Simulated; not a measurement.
**CdSe (F-43m): Se_Cd, q = 0**

Aim: the structure, spin and electronic states of Se_Cd in CdSe (F-43m) with charge 0. The model is a cell of 54 host atoms with 1 Cd taken out and 1 Se put in.

Main program and level: unnamed code; plane-wave PAW DFT, r2SCAN; relaxation and single points of a defect supercell.

## (1) Starting point

The cell holds 54 atoms: 26 Cd and 28 Se. Cell: a = 13.013 Å, b = 13.013 Å, c = 13.013 Å, α = 60.0°, β = 60.0°, γ = 60.0°. It derives from CdSe (space group F-43m). Nearest the centre at fractional (0.333, 0.667, 0.667): Se35 at 0.00 Å, Se30 at 2.66 Å, Se36 at 2.66 Å, Se18 at 2.66 Å, Se34 at 2.66 Å, Cd25 at 4.34 Å, Cd53 at 4.34 Å, Cd21 at 4.34 Å.

Structure file:

```xyz
54
Lattice="0.0000 9.2014 9.2014 9.2014 0.0000 9.2014 9.2014 9.2014 0.0000" Properties=species:S:1:pos:R:3 pbc="T T T"
Cd    0.0000    0.0000    0.0000
Se    1.5336    1.5336    1.5336
Cd    3.0671    3.0671    0.0000
Se    4.6007    4.6007    1.5336
Cd    6.1343    6.1343    0.0000
Se    7.6678    7.6678    1.5336
Cd    3.0671    0.0000    3.0671
Se    4.6007    1.5336    4.6007
Cd    6.1343    3.0671    3.0671
Se    7.6678    4.6007    4.6007
Cd    9.2014    6.1343    3.0671
Se   10.7350    7.6678    4.6007
Cd    6.1343    0.0000    6.1343
Se    7.6678    1.5336    7.6678
Cd    9.2014    3.0671    6.1343
Se   10.7350    4.6007    7.6678
Cd   12.2685    6.1343    6.1343
Se   13.8021    7.6678    7.6678
Cd    0.0000    3.0671    3.0671
Se    1.5336    4.6007    4.6007
Cd    3.0671    6.1343    3.0671
Se    4.6007    7.6678    4.6007
Cd    6.1343    9.2014    3.0671
Se    7.6678   10.7350    4.6007
Cd    3.0671    3.0671    6.1343
Se    4.6007    4.6007    7.6678
Cd    6.1343    6.1343    6.1343
Se    7.6678    7.6678    7.6678
Cd    9.2014    9.2014    6.1343
Se   10.7350   10.7350    7.6678
Cd    6.1343    3.0671    9.2014
Se    7.6678    4.6007   10.7350
Cd    9.2014    6.1343    9.2014
Se   10.7350    7.6678   10.7350
Se   12.2685    9.2014    9.2014
Se   13.8021   10.7350   10.7350
Cd    0.0000    6.1343    6.1343
Se    1.5336    7.6678    7.6678
Cd    3.0671    9.2014    6.1343
Se    4.6007   10.7350    7.6678
Cd    6.1343   12.2685    6.1343
Se    7.6678   13.8021    7.6678
Cd    3.0671    6.1343    9.2014
Se    4.6007    7.6678   10.7350
Cd    6.1343    9.2014    9.2014
Se    7.6678   10.7350   10.7350
Cd    9.2014   12.2685    9.2014
Se   10.7350   13.8021   10.7350
Cd    6.1343    6.1343   12.2685
Se    7.6678    7.6678   13.8021
Cd    9.2014    9.2014   12.2685
Se   10.7350   10.7350   13.8021
Cd   12.2685   12.2685   12.2685
Se   13.8021   13.8021   13.8021
```

Known beforehand: the electronic dielectric constant, 8.43, and the static one, 12.20, computed on the host (DFPT, PBEsol, on the r2SCAN cell), and a cell off the functional's own equilibrium shifts the ionic part.

The cell's shortest repeat is 13.0 Å.

## (2) Relaxation, r2SCAN

Random displacements of about 0.05 Å break the site symmetry at the start, so that the relaxation can reach a distorted minimum if there is one. Forces are taken at one point at (¼, ¼, ¼).

q0.relax/input.yaml

```yaml
crystal:
  lattice:
    - [0.0, 3.06713685, 3.06713685]
    - [3.06713685, 0.0, 3.06713685]
    - [3.06713685, 3.06713685, 0.0]
  atoms:
    - { symbol: Cd, position: [0.0, 0.0, 0.0] }
    - { symbol: Se, position: [0.25, 0.25, 0.25] }
  supercell: [3, 3, 3]
  defects: [{ substitution: { at: 34, symbol: Se } }]
basis:
  ecutwfc: 500
  xc_grid: 2
hamiltonian:
  xc: r2scan
  pseudopotentials: { kind: paw, paw: { folder: soft_1 } }
kpoints:
  mp_grid: { grid: [1, 1, 1], shift: [0.25, 0.25, 0.25] }
scf:
  occupations: { method: fixed }
  max_iter: 60
output:
  forces: true
  charged_corrections: { epsilon: 8.43, static_epsilon: 12.2 }
relax:
  f_tol: 0.02
  max_steps: 80
  random_displacement: { amplitude: 0.05, seed: 2545 }
checkpoint:
  write: "../q0.relax.run"
  compress: false
  write_wavefunctions: true
  write_every: 100000
```

Command:

```console
dft run input.yaml --threads 32 --pin off --max-ram 56524MiB --backend cuda --events-out ev --progress --plain --runs-dir out --max-vram 78GiB
```

Log:

```text
Engine: dft, aarch64-unknown-linux-gnu
[...]
Pseudopotential: Cd, paw, valence charge 20, recommended cutoff 500 eV (meta_gga), soft_1/Cd.paw
Pseudopotential: Se, paw, valence charge 16, recommended cutoff 500 eV (meta_gga), soft_1/Se.paw
Functional definition: r2SCAN
[...]
Crystal: 54 atoms, lattice volume = 1558.092 Å³
Basis set: ecut = 500 eV, 39597 PW (Γ), exchange–correlation on 192×192×192 points (8 copies of the dense FFT grid, shifted against one another)
Bands: 581, of which v1, the nominal top of the filled ones, is band 484 counted from 1 (483 counted from 0)
[...]
k-points: 1
[...]
Functional: x = r2scan, c = r2scan; τ floored in thin density (d = 2e-4 eV/Å³)
[...]
SCF iter  58: F=-368396.440867 eV  HF=-368396.440870 eV  |F-HF|=2.55e-6  |Δ(HF+E_count)|=   5.46e-7  Δρ=1.70e-5  dr2=5.07e-6  dr2_τ=3.61e-8  ethr=1.03e-9  ⟨swp⟩=1.0  Hψ=1073  notcnv=0
SCF 1 converged in 58 iterations: F = -368396.440867 eV  dr2 = 5.07e-6
[...]
relax step   1: F+E_penalty+E_count = -368396.44086697 eV  Δ(F+E_penalty+E_count) = +0.000e0 eV  max|allowed force component| = 1.670e0 eV/Å  Δτ_max = 0.0000 Å  (58 SCF iters, dr2 threshold 1.00e-5 eV [...]
[...]
SCF 2 converged in 7 iterations: F = -368397.517453 eV  dr2 = 2.93e-5
[...]
relax step   4: F+E_penalty+E_count = -368398.21960256 eV  Δ(F+E_penalty+E_count) = -2.814e-1 eV  max|allowed force component| = 7.545e-1 eV/Å  Δτ_max = 0.1947 Å  (6 SCF iters, dr2 threshold 1.00e-4 e [...]
[...]
SCF 9 converged in 8 iterations: F = -368398.547373 eV  dr2 = 1.18e-8
[...]
SCF 12 converged in 2 iterations: F = -368398.547905 eV  dr2 = 3.18e-8
[...]
--- Relaxed structure (11 steps of the walk, 10 accepted, 0 SCFs on fresh bases) ---
[...]
```

Elapsed: 18 s, on 1 × NVIDIA GB200 with 32 threads of Arm Neoverse V2, shared host; peak memory 2.7 GiB; 42 s of CPU time.

Step by step:

| step | energy less that of the first step (eV) | largest force component (eV/Å) |
| --- | --- | --- |
| 1 | 0.0000 | 1.6700 |
| 2 | -1.0766 | 2.1788 |
| 3 | -1.4974 | 0.9351 |
| 4 | -1.7787 | 0.7545 |
| 5 | -1.9612 | 0.2964 |
| 6 | -2.0549 | 0.2467 |
| 7 | -2.0931 | 0.0840 |
| 8 | -2.1043 | 0.0521 |
| 9 | -2.1065 | 0.0209 |
| 10 | -2.1054 | 0.0681 |
| 11 | -2.1070 | 0.0070 |

Relaxation step 10 was tried and not accepted.

The atoms that moved most (Å, from the sites as typed, ahead of the random displacement, the mean shift of all atoms taken out):

| atom | dx | dy | dz | length |
| --- | --- | --- | --- | --- |
| Se35 | 0.488 | 0.482 | -0.606 | 0.915 |
| Se18 | 0.205 | -0.085 | -0.029 | 0.224 |
| Se30 | -0.091 | 0.196 | -0.028 | 0.218 |
| Cd5 | 0.026 | -0.116 | 0.123 | 0.171 |
| Cd47 | -0.116 | 0.024 | 0.120 | 0.169 |
| Cd21 | -0.158 | 0.040 | -0.042 | 0.168 |
| Cd51 | 0.038 | -0.153 | -0.044 | 0.164 |
| Cd33 | 0.049 | 0.052 | 0.128 | 0.147 |

The largest force component ends at 0.0070 eV/Å, within the tolerance of 0.02 eV/Å. The energy fell by 2.11 eV, counted from the randomly displaced start.

Neighbours of Se35 at the end:

| atom | distance (Å) |
| --- | --- |
| Se36 | 2.490 |
| Se18 | 2.626 |
| Se30 | 2.633 |
| Se34 | 3.426 |
| Cd25 | 3.679 |
| Cd13 | 3.682 |
| Cd31 | 3.766 |
| Se8 | 4.213 |

## (3) Levels and charges at this geometry

Defect states can disperse in a cell of this size, so the energy is taken again at a 2×2×2 shifted mesh, on the relaxed structure. This run also reports how far each state near the gap is spread.

The sampling is now a 2×2×2 shifted mesh.

q0.point/input.yaml

```yaml
crystal:
  checkpoint: "../q0.relax.run"
  host: checkpoint
basis:
  ecutwfc: 500
  xc_grid: 2
hamiltonian:
  xc: r2scan
  pseudopotentials: { kind: paw, paw: { folder: soft_1 } }
kpoints:
  mp_grid: { grid: [2, 2, 2], shift: [0.5, 0.5, 0.5] }
scf:
  occupations: { method: fermi_dirac, width: 0.01 }
  max_iter: 60
output:
  forces: true
  eigenvalues: true
  charged_corrections:
    epsilon: 8.43
    static_epsilon: 12.2
    defect_position: [0.333333, 0.666667, 0.666667]
  eigenstates: { localisation: true }
  populations: true
  band_densities: [{ bands: [v1, v1] }, { bands: [c1, c1] }]
  write_density: true
  write_potential: true
  volumetric_format: npy
checkpoint:
  read: "../q0.relax.run"
  write: "../q0.point.run"
  compress: false
  write_wavefunctions: false
  write_every: 100000
```

Log:

```text
crystal.checkpoint: the structure is that of <dir>, a `relax` run, at its step 11: its result, under r2scan at a charge of 0 e; 54 atoms read, 0 with a starting moment; crystal.structure_sha256 for th [...]
[...]
Crystal: 54 atoms, lattice volume = 1558.092 Å³
Basis set: ecut = 500 eV, 39597 PW (Γ), exchange–correlation on 192×192×192 points (8 copies of the dense FFT grid, shifted against one another)
Bands: 581, of which v1, the nominal top of the filled ones, is band 484 counted from 1 (483 counted from 0)
[...]
SCF iter   2: F=—  HF=-368400.374089 eV  |F-HF|=—  |Δ(HF+E_count)|=   2.13e-3  Δρ=7.91e-4  dr2=1.30e-2  dr2_τ=1.86e-4  ethr=5.31e-6  ⟨swp⟩=2.2  Hψ=2988  notcnv=0
[...]
SCF iter   7: F=—  HF=-368400.382886 eV  |F-HF|=—  |Δ(HF+E_count)|=   3.92e-7  Δρ=2.54e-6  dr2=1.46e-7  dr2_τ=4.95e-9  ethr=1.20e-10  ⟨swp⟩=3.0  Hψ=3848  notcnv=0
SCF iter   8: F=-368400.382886 eV  HF=-368400.382886 eV  |F-HF|=2.33e-9  |Δ(HF+E_count)|=  3.49e-10  Δρ=8.63e-7  dr2=1.57e-8  dr2_τ=5.27e-10  ethr=1.03e-11  ⟨swp⟩=10.8  Hψ=20830  notcnv=0
SCF 1 converged in 8 iterations: F = -368400.382886 eV  dr2 = 1.57e-8
[...]
SCF converged after 8 iterations
[...]
--- Löwdin populations: 54 sites ---
[...]
spilling = 0.004873 (of n_electrons = 968.000000)
--- Band densities, each state counted as filled ---
[...]
```

Elapsed: 7.5 s, on 1 × NVIDIA GB200 with 32 threads; peak memory 3.8 GiB.

Reading the cycles: dr2 is the Hartree energy of the density residual (eV), the measure of convergence; HF is the Harris–Foulkes estimate of the energy, which meets the free energy F at convergence.

Under r2SCAN at a 2×2×2 shifted mesh the largest force component on this structure is 0.20 eV/Å, so it isn't at rest in these settings.

States next to the filling edge at the first k-point, on the run's own zero (eigenstates.tsv). The participation number counts the atoms that a state is spread over, of 54; bands count from 0.

| spin | band | energy (eV) | occupation | participation | largest share on | share |
| --- | --- | --- | --- | --- | --- | --- |
| both | 478 | 6.140 | 2.00 | 29.8 | Se30 | 0.08 |
| both | 479 | 6.171 | 2.00 | 29.2 | Se34 | 0.09 |
| both | 480 | 6.317 | 2.00 | 18.2 | Se30 | 0.14 |
| both | 481 | 6.494 | 2.00 | 32.1 | Se34 | 0.06 |
| both | 482 | 6.552 | 2.00 | 22.1 | Se34 | 0.14 |
| both | 483 | 6.810 | 2.00 | 4.6 | Se35 | 0.40 |
| both | 484 | 8.210 | 0.00 | 50.3 | Se35 | 0.04 |
| both | 485 | 8.537 | 0.00 | 6.7 | Se35 | 0.31 |
| both | 486 | 8.765 | 0.00 | 5.6 | Se35 | 0.34 |
| both | 487 | 9.330 | 0.00 | 40.8 | Cd29 | 0.04 |
| both | 488 | 9.610 | 0.00 | 36.3 | Cd37 | 0.07 |

Under r2SCAN at the first k-point of a 2×2×2 shifted mesh, the highest filled state is spread over 5 of 54 atoms, and the lowest empty one, 1.40 eV above it, is spread over 50 of 54 atoms.

From the caveats of place-levels on the r2SCAN run of this state at a 2×2×2 shifted mesh, each cut to its opening words:

- charge 0: its sublattices stand up to 0.0059 Å off the host's, which by the two runs' forces adds about +0.01 eV to its energy against the host's, and moves the band [...]

## (4) What came out

* charge: 0
* total moment: none, the run has no spin polarisation
* energy gained in the first finished relaxation of this state as set up: 2.11 eV, from the randomly displaced start
* largest displacement from the ideal sites: 0.92 Å
* neighbours of Se35: Se 2.49, Se 2.63, Se 2.63, Se 3.43, Cd 3.68, Cd 3.68 Å
* move of Se35 off its site: 0.92 Å
* highest filled state at the first k-point: spread over 5 of 54 atoms
* lowest empty state at the first k-point: 1.40 eV above it, spread over 50 of 54 atoms

What this shows: At charge 0 the cell relaxes by 2.11 eV from its start (a figure that depends in part on that start) in its first finished relaxation; after the last one (r2SCAN) atoms stand up to 0.92 Å from the ideal sites; at the first k-point the highest filled state is spread over 5 of 54 atoms and the lowest empty one lies 1.40 eV above it. place-levels (r2SCAN) holds charge 0 at 0 μB, and puts (+1/0) at 0.29 eV and (0/−1) at 1.35 eV (no change of the lowest state) above the valence top, with a gap of 1.03 eV. The energy fell by 2.107 eV from the randomly displaced start; against the sites as typed, Se35 ends farthest off, by 0.92 Å, once the mean shift is taken out. Se35 ends 0.92 Å from where it was put, so the defect's name tells the start alone. Keep in mind: r2SCAN makes the gap too small and tends to spread out bound carriers; spin–orbit coupling, which can matter with heavy atoms, is left out; force components of up to 0.20 eV/Å remain in a run at the final settings.

[Logs are printed without paths, hosts, clocks, repeated set-up lines and the standing remarks that a program may print on its own settings, such as how far it seeks lower states.]

[Hosts, paths, dates, database ids (printed as entryN), source tags and the programs' standing remarks are cut or masked in the printed files.]

[A defect's name tells the site on which it was built; relaxed atoms can leave that site.]

[For some hosts the program warned that the k-mesh of the response run may be too coarse for force constants and the static dielectric constant; such warnings are not shown here.]
